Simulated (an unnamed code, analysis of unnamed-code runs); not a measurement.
# SrAl2S4 (Cccm): the host for defect calculations, part 3 of 3

Aim: the runs on the perfect crystal SrAl2S4 (Cccm) that a defect calculation needs first.

unnamed code; plane-wave PAW DFT, PBEsol; single point of the host's primitive cell on a dense mesh (the session's first sound run).

So far: The starting structure; Primitive cell on a dense mesh; Self-consistent run; Defect free supercell relaxed from its symmetric sites.

## (5) Defect free supercell relaxed from displaced atoms

This step: plane-wave PAW DFT, PBEsol; relaxation of the defect-free supercell from random displacements, a test of the host's stability (unnamed code).

pristine.rattled/input.yaml reads:

```yaml
crystal:
  lattice:
    - [0.0, 10.3668170904, 10.4147745214]
    - [5.9170856315, 0.0, 10.4147745214]
    - [5.9170856315, 10.3668170904, 0.0]
  atoms:
    - { symbol: Sr, position: [0.375, 0.875, 0.125] }
    - { symbol: Sr, position: [0.375, 0.875, 0.625] }
    - { symbol: Sr, position: [0.875, 0.375, 0.125] }
    - { symbol: Sr, position: [0.875, 0.375, 0.625] }
    - { symbol: Sr, position: [0.125, 0.625, 0.375] }
    - { symbol: Sr, position: [0.125, 0.625, 0.875] }
    - { symbol: Sr, position: [0.625, 0.125, 0.375] }
    - { symbol: Sr, position: [0.625, 0.125, 0.875] }
    - { symbol: Al, position: [0.1186093923, 0.8813906077, 0.1198136814] }
    - { symbol: Al, position: [0.1186093923, 0.8813906077, 0.6198136814] }
    - { symbol: Al, position: [0.6186093923, 0.3813906077, 0.1198136814] }
    - { symbol: Al, position: [0.6186093923, 0.3813906077, 0.6198136814] }
    - { symbol: Al, position: [0.3813906077, 0.6186093923, 0.3801863186] }
    - { symbol: Al, position: [0.3813906077, 0.6186093923, 0.8801863186] }
    - { symbol: Al, position: [0.8813906077, 0.1186093923, 0.3801863186] }
    - { symbol: Al, position: [0.8813906077, 0.1186093923, 0.8801863186] }
    - { symbol: Al, position: [0.3698136814, 0.1301863186, 0.3686093923] }
    - { symbol: Al, position: [0.3698136814, 0.1301863186, 0.8686093923] }
    - { symbol: Al, position: [0.8698136814, 0.6301863186, 0.3686093923] }
    - { symbol: Al, position: [0.8698136814, 0.6301863186, 0.8686093923] }
    - { symbol: Al, position: [0.1301863186, 0.3698136814, 0.1313906077] }
    - { symbol: Al, position: [0.1301863186, 0.3698136814, 0.6313906077] }
    - { symbol: Al, position: [0.6301863186, 0.8698136814, 0.1313906077] }
    - { symbol: Al, position: [0.6301863186, 0.8698136814, 0.6313906077] }
    - { symbol: S, position: [0.3236361532, 0.6763638468, 0.0910671662] }
    - { symbol: S, position: [0.3236361532, 0.6763638468, 0.5910671662] }
    - { symbol: S, position: [0.8236361532, 0.1763638468, 0.0910671662] }
    - { symbol: S, position: [0.8236361532, 0.1763638468, 0.5910671662] }
    - { symbol: S, position: [0.1763638468, 0.8236361532, 0.4089328338] }
    - { symbol: S, position: [0.1763638468, 0.8236361532, 0.9089328338] }
    - { symbol: S, position: [0.6763638468, 0.3236361532, 0.4089328338] }
    - { symbol: S, position: [0.6763638468, 0.3236361532, 0.9089328338] }
    - { symbol: S, position: [0.3410671662, 0.1589328338, 0.0736361532] }
    - { symbol: S, position: [0.3410671662, 0.1589328338, 0.5736361532] }
    - { symbol: S, position: [0.8410671662, 0.6589328338, 0.0736361532] }
    - { symbol: S, position: [0.8410671662, 0.6589328338, 0.5736361532] }
    - { symbol: S, position: [0.1589328338, 0.3410671662, 0.4263638468] }
    - { symbol: S, position: [0.1589328338, 0.3410671662, 0.9263638468] }
    - { symbol: S, position: [0.6589328338, 0.8410671662, 0.4263638468] }
    - { symbol: S, position: [0.6589328338, 0.8410671662, 0.9263638468] }
    - { symbol: S, position: [0.4174309579, 0.9174309579, 0.3325690421] }
    - { symbol: S, position: [0.4174309579, 0.9174309579, 0.8325690421] }
    - { symbol: S, position: [0.9174309579, 0.4174309579, 0.3325690421] }
    - { symbol: S, position: [0.9174309579, 0.4174309579, 0.8325690421] }
    - { symbol: S, position: [0.0825690421, 0.0825690421, 0.1674309579] }
    - { symbol: S, position: [0.0825690421, 0.0825690421, 0.6674309579] }
    - { symbol: S, position: [0.5825690421, 0.5825690421, 0.1674309579] }
    - { symbol: S, position: [0.5825690421, 0.5825690421, 0.6674309579] }
    - { symbol: S, position: [0.0825690421, 0.5825690421, 0.1674309579] }
    - { symbol: S, position: [0.0825690421, 0.5825690421, 0.6674309579] }
    - { symbol: S, position: [0.5825690421, 0.0825690421, 0.1674309579] }
    - { symbol: S, position: [0.5825690421, 0.0825690421, 0.6674309579] }
    - { symbol: S, position: [0.4174309579, 0.4174309579, 0.3325690421] }
    - { symbol: S, position: [0.4174309579, 0.4174309579, 0.8325690421] }
    - { symbol: S, position: [0.9174309579, 0.9174309579, 0.3325690421] }
    - { symbol: S, position: [0.9174309579, 0.9174309579, 0.8325690421] }
basis:
  ecutwfc: 700
  xc_grid: 2
hamiltonian:
  xc: pbesol
kpoints:
  mp_grid: { grid: [1, 1, 1] }
scf:
  occupations: { method: fermi_dirac, width: 0.01 }
  max_iter: 80
output:
  forces: true
relax:
  f_tol: 0.01
  max_steps: 120
  random_displacement: { amplitude: 0.08, seed: 57 }
checkpoint:
  write: "../pristine.rattled.run"
  compress: false
  write_wavefunctions: false
  write_every: 100000
```

The run is started by

```sh
dft run input.yaml --threads 4 --pin off --max-ram 7536MiB --backend cpu --events-out ev --progress --plain --runs-dir out
```

Numbers of over 12 decimals in the logs are rounded to 6 here.

Output:

```text
[...]
Crystal: 56 atoms, lattice volume = 1277.713 Å³
Basis set: ecut = 700 eV, 53781 PW (Γ), exchange–correlation on 256×216×216 points (8 copies of the dense FFT grid, shifted against one another)
Bands: 216, of which v1, the nominal top of the filled ones, is band 160 counted from 1 (159 counted from 0)
Symmetry: 1 space group operations
k-points: 1
[...]
SCF iter   1: F=—  HF=-64728.390540 eV  |F-HF|=—  |Δ(HF+E_count)|=         —  Δρ=3.63e-3  dr2=2.64e-1  ethr=1.77e-3  ⟨swp⟩=8.0  Hψ=1184  notcnv=0  defer=32
[...]
SCF iter   6: F=-64728.321069 eV  HF=-64728.321068 eV  |F-HF|=1.20e-7  |Δ(HF+E_count)|=   2.57e-6  Δρ=4.43e-6  dr2=4.63e-7  ethr=7.81e-10  ⟨swp⟩=4.0  Hψ=700  notcnv=0
SCF 1 converged in 6 iterations: F = -64728.321069 eV  dr2 = 4.63e-7
[...]
relax step   1: F+E_penalty+E_count = -64728.32106855 eV  Δ(F+E_penalty+E_count) = +0.000e0 eV  max|allowed force component| = 1.483e0 eV/Å  Δτ_max = 0.0000 Å  (6 SCF iters, dr2 threshold 2.50e-6 eV, accepted)
[... the SCF cycles and remarks between the steps are left out from here to the last step ...]
relax step   2: F+E_penalty+E_count = -64729.24810490 eV  Δ(F+E_penalty+E_count) = -9.270e-1 eV  max|allowed force component| = 5.530e-1 eV/Å  Δτ_max = 0.1529 Å  (6 SCF iters, dr2 threshold 1.00e-4 eV, accepted)
relax step   3: F+E_penalty+E_count = -64729.52577925 eV  Δ(F+E_penalty+E_count) = -2.777e-1 eV  max|allowed force component| = 6.901e-2 eV/Å  Δτ_max = 0.0926 Å  (5 SCF iters, dr2 threshold 1.91e-5 eV, accepted)
relax step   4: F+E_penalty+E_count = -64729.52967359 eV  Δ(F+E_penalty+E_count) = -3.894e-3 eV  max|allowed force component| = 4.221e-3 eV/Å  Δτ_max = 0.0155 Å  (5 SCF iters, dr2 threshold 2.98e-7 eV, accepted)
[...]
SCF iter   2: F=-64729.529674 eV  HF=-64729.529674 eV  |F-HF|=6.60e-8  |Δ(HF+E_count)|=   4.53e-6  Δρ=1.81e-6  dr2=6.29e-8  ethr=3.13e-11  ⟨swp⟩=3.0  Hψ=634  notcnv=0
SCF 5 converged in 2 iterations: F = -64729.529674 eV  dr2 = 6.29e-8
relax step   5: F+E_penalty+E_count = -64729.52967365 eV  Δ(F+E_penalty+E_count) = -6.277e-8 eV  max|allowed force component| = 4.219e-3 eV/Å  Δτ_max = 0.0000 Å  (2 SCF iters, accepted)
SCF converged after 2 iterations
Free energy (F): -64729.529674 eV
[...]
Internal energy: -64729.529674 eV  (E = F + TS)
E sigma→0 (E₀):  -64729.529674 eV
Fermi energy:    6.336842 eV
[...]
--- Forces (eV/Å), atoms counted from 1 ---
  atom   1  Sr     0.00176362    -0.00223845     0.00044430
  atom   2  Sr     0.00162450     0.00048875    -0.00142475
  atom   3  Sr    -0.00167932    -0.00076130     0.00110659
  atom   4  Sr     0.00041324    -0.00012364    -0.00137816
  atom   5  Sr     0.00196134    -0.00201151     0.00214890
  atom   6  Sr    -0.00053204     0.00019890     0.00116004
  atom   7  Sr    -0.00096052     0.00119587     0.00139910
  atom   8  Sr    -0.00011656    -0.00014093    -0.00106713
  atom   9  Al    -0.00142061     0.00077494     0.00012015
  atom  10  Al     0.00153030    -0.00146322    -0.00021466
  atom  11  Al     0.00160544    -0.00157818     0.00384646
  atom  12  Al    -0.00148994    -0.00052406     0.00003061
  atom  13  Al    -0.00191734    -0.00234802    -0.00056992
  atom  14  Al     0.00028242     0.00031199     0.00015069
  atom  15  Al     0.00221979     0.00032135     0.00036701
  atom  16  Al    -0.00132354    -0.00133230     0.00153909
  atom  17  Al     0.00087408     0.00047425    -0.00213880
  atom  18  Al    -0.00078143    -0.00028469     0.00033689
  atom  19  Al    -0.00060500     0.00113601     0.00133613
  atom  20  Al    -0.00059586     0.00151927     0.00039295
  atom  21  Al     0.00160839     0.00021517    -0.00032043
  atom  22  Al    -0.00030876     0.00165214    -0.00227372
  atom  23  Al    -0.00149351    -0.00069020    -0.00154451
  atom  24  Al     0.00024748     0.00093111     0.00030732
  atom  25  S      0.00042072    -0.00010632     0.00106132
  atom  26  S     -0.00115074    -0.00087516     0.00031700
  atom  27  S     -0.00049856     0.00013526     0.00012013
  atom  28  S     -0.00086784     0.00077600    -0.00041282
  atom  29  S     -0.00023881     0.00038478     0.00056379
  atom  30  S      0.00053037    -0.00033875     0.00079113
  atom  31  S     -0.00107612     0.00056539    -0.00074467
  atom  32  S      0.00018210     0.00066135    -0.00125619
  atom  33  S     -0.00067426    -0.00057144    -0.00157699
  atom  34  S      0.00003705     0.00140940     0.00099747
  atom  35  S      0.00218286     0.00182773    -0.00069441
  atom  36  S      0.00188990    -0.00096083    -0.00153709
  atom  37  S     -0.00072679     0.00126268     0.00074426
  atom  38  S      0.00217983     0.00083882    -0.00083782
  atom  39  S     -0.00054518    -0.00168173     0.00241882
  atom  40  S      0.00114801     0.00232112    -0.00028911
[...]
atom  45  S      0.00100225    -0.00042718    -0.00096957
  atom  46  S     -0.00192814    -0.00050141    -0.00102038
  atom  47  S      0.00146567     0.00066263    -0.00140051
  atom  48  S     -0.00150519     0.00009344    -0.00140064
  atom  49  S     -0.00266852     0.00031327    -0.00156547
  atom  50  S     -0.00080176     0.00218763     0.00201208
  atom  51  S      0.00113231    -0.00055787     0.00399114
  atom  52  S      0.00088606    -0.00128140     0.00160605
  atom  53  S     -0.00025070    -0.00011420    -0.00421887
  atom  54  S      0.00006241    -0.00096988     0.00023071
  atom  55  S      0.00091968    -0.00163753    -0.00307983
  atom  56  S      0.00057445    -0.00172753    -0.00116852
  max |Σ_I F_I| component: 4.60e-5 eV/Å
--- Relaxed structure (5 steps of the walk, 5 accepted, 0 SCFs on fresh bases) ---
  F+E_penalty+E_count = -64729.52967365 eV   max|allowed force component| = 4.219e-3 eV/Å
  atoms:
    - { symbol: Sr, position: [0.375234, 0.875477, 0.124987] }
    - { symbol: Sr, position: [0.375179, 0.875597, 0.624985] }
    - { symbol: Sr, position: [0.875139, 0.375583, 0.125036] }
    - { symbol: Sr, position: [0.875201, 0.375547, 0.624964] }
    - { symbol: Sr, position: [0.125275, 0.625456, 0.374931] }
    - { symbol: Sr, position: [0.125119, 0.625555, 0.875008] }
    - { symbol: Sr, position: [0.625066, 0.125592, 0.375149] }
    - { symbol: Sr, position: [0.625233, 0.125587, 0.874966] }
    - { symbol: Al, position: [0.118926, 0.881828, 0.119900] }
    - { symbol: Al, position: [0.119016, 0.881789, 0.619905] }
    - { symbol: Al, position: [0.618962, 0.381708, 0.119949] }
    - { symbol: Al, position: [0.618918, 0.381877, 0.619923] }
    - { symbol: Al, position: [0.381486, 0.619350, 0.380155] }
    - { symbol: Al, position: [0.381373, 0.619351, 0.880155] }
    - { symbol: Al, position: [0.881433, 0.119373, 0.380094] }
    - { symbol: Al, position: [0.881429, 0.119285, 0.880211] }
    - { symbol: Al, position: [0.370041, 0.130724, 0.368686] }
    - { symbol: Al, position: [0.370070, 0.130681, 0.868823] }
    - { symbol: Al, position: [0.869971, 0.630702, 0.368800] }
    - { symbol: Al, position: [0.869911, 0.630721, 0.868699] }
    - { symbol: Al, position: [0.130257, 0.370516, 0.131204] }
    - { symbol: Al, position: [0.130187, 0.370535, 0.631162] }
    - { symbol: Al, position: [0.630257, 0.870454, 0.131187] }
    - { symbol: Al, position: [0.630281, 0.870391, 0.631311] }
    - { symbol: S, position: [0.323859, 0.676840, 0.091060] }
    - { symbol: S, position: [0.323934, 0.676838, 0.591084] }
    - { symbol: S, position: [0.823871, 0.176797, 0.091137] }
    - { symbol: S, position: [0.823881, 0.176923, 0.591016] }
    - { symbol: S, position: [0.176517, 0.824240, 0.409024] }
    - { symbol: S, position: [0.176439, 0.824267, 0.909015] }
    - { symbol: S, position: [0.676438, 0.324335, 0.409022] }
    - { symbol: S, position: [0.676515, 0.324230, 0.909012] }
    - { symbol: S, position: [0.341162, 0.159658, 0.073754] }
    - { symbol: S, position: [0.341079, 0.159630, 0.573682] }
    - { symbol: S, position: [0.841178, 0.659516, 0.073566] }
    - { symbol: S, position: [0.841260, 0.659503, 0.573650] }
    - { symbol: S, position: [0.159134, 0.341603, 0.426175] }
    - { symbol: S, position: [0.159202, 0.341556, 0.926219] }
    - { symbol: S, position: [0.659034, 0.841595, 0.426424] }
    - { symbol: S, position: [0.659053, 0.841687, 0.926237] }
    - { symbol: S, position: [0.417564, 0.918077, 0.332502] }
    - { symbol: S, position: [0.417586, 0.918044, 0.832622] }
    - { symbol: S, position: [0.917592, 0.418028, 0.332546] }
    - { symbol: S, position: [0.917539, 0.418021, 0.832485] }
    - { symbol: S, position: [0.082772, 0.083115, 0.167422] }
    - { symbol: S, position: [0.082713, 0.083141, 0.667554] }
    - { symbol: S, position: [0.582800, 0.583051, 0.167390] }
    - { symbol: S, position: [0.582681, 0.583192, 0.667536] }
    - { symbol: S, position: [0.082558, 0.583267, 0.167475] }
    - { symbol: S, position: [0.082548, 0.583214, 0.667429] }
    - { symbol: S, position: [0.582766, 0.083037, 0.167443] }
    - { symbol: S, position: [0.582770, 0.083023, 0.667486] }
    - { symbol: S, position: [0.417639, 0.418058, 0.332642] }
    - { symbol: S, position: [0.417641, 0.418012, 0.832571] }
    - { symbol: S, position: [0.917661, 0.918044, 0.332595] }
    - { symbol: S, position: [0.917711, 0.917966, 0.832554] }
```

Wall time 16 s (4 threads of AMD EPYC 9R45, shared host); peak memory 2.5 GiB; 58 s of CPU time.

Relaxation path:

```csv
step,energy less that of the first step (eV),largest force component (eV/Å)
1,0.0000,1.4833
2,-0.9270,0.5530
3,-1.2047,0.0690
4,-1.2086,0.0042
5,-1.2086,0.0042
```

The relaxation ends 22 meV an atom lower than the displaced start, with a largest force component of 0.0042 eV/Å.

## (6) Summary of results

```yaml
supercell_relaxed_in_its_symmetry_less_the_displaced_and_relaxed_one: 0.000 eV
energy_an_atom_at_the_zone_centre_alone_less_that_on_the_dense_mesh: 0.005 eV
```

In words: Step 5: The energy fell by 1.209 eV from the randomly displaced start; the atoms end within 0.005 Å of the sites as typed, once the mean shift is taken out. The displaced cell ends within 0.01 eV of the symmetric one relaxed in its symmetry, so no lower structure shows in this supercell. All at zero temperature.

[Logs are printed without paths, hosts, clocks, repeated set-up lines and the standing remarks that a program may print on its own settings, such as how far it seeks lower states.]

[Hosts, paths, dates, database ids (printed as entryN), source tags and the programs' standing remarks are cut or masked in the printed files.]

[Runs of the host that timed out are not shown.]

[For some hosts the program warned that the k-mesh of the response run may be too coarse for force constants and the static dielectric constant; such warnings are not always shown.]
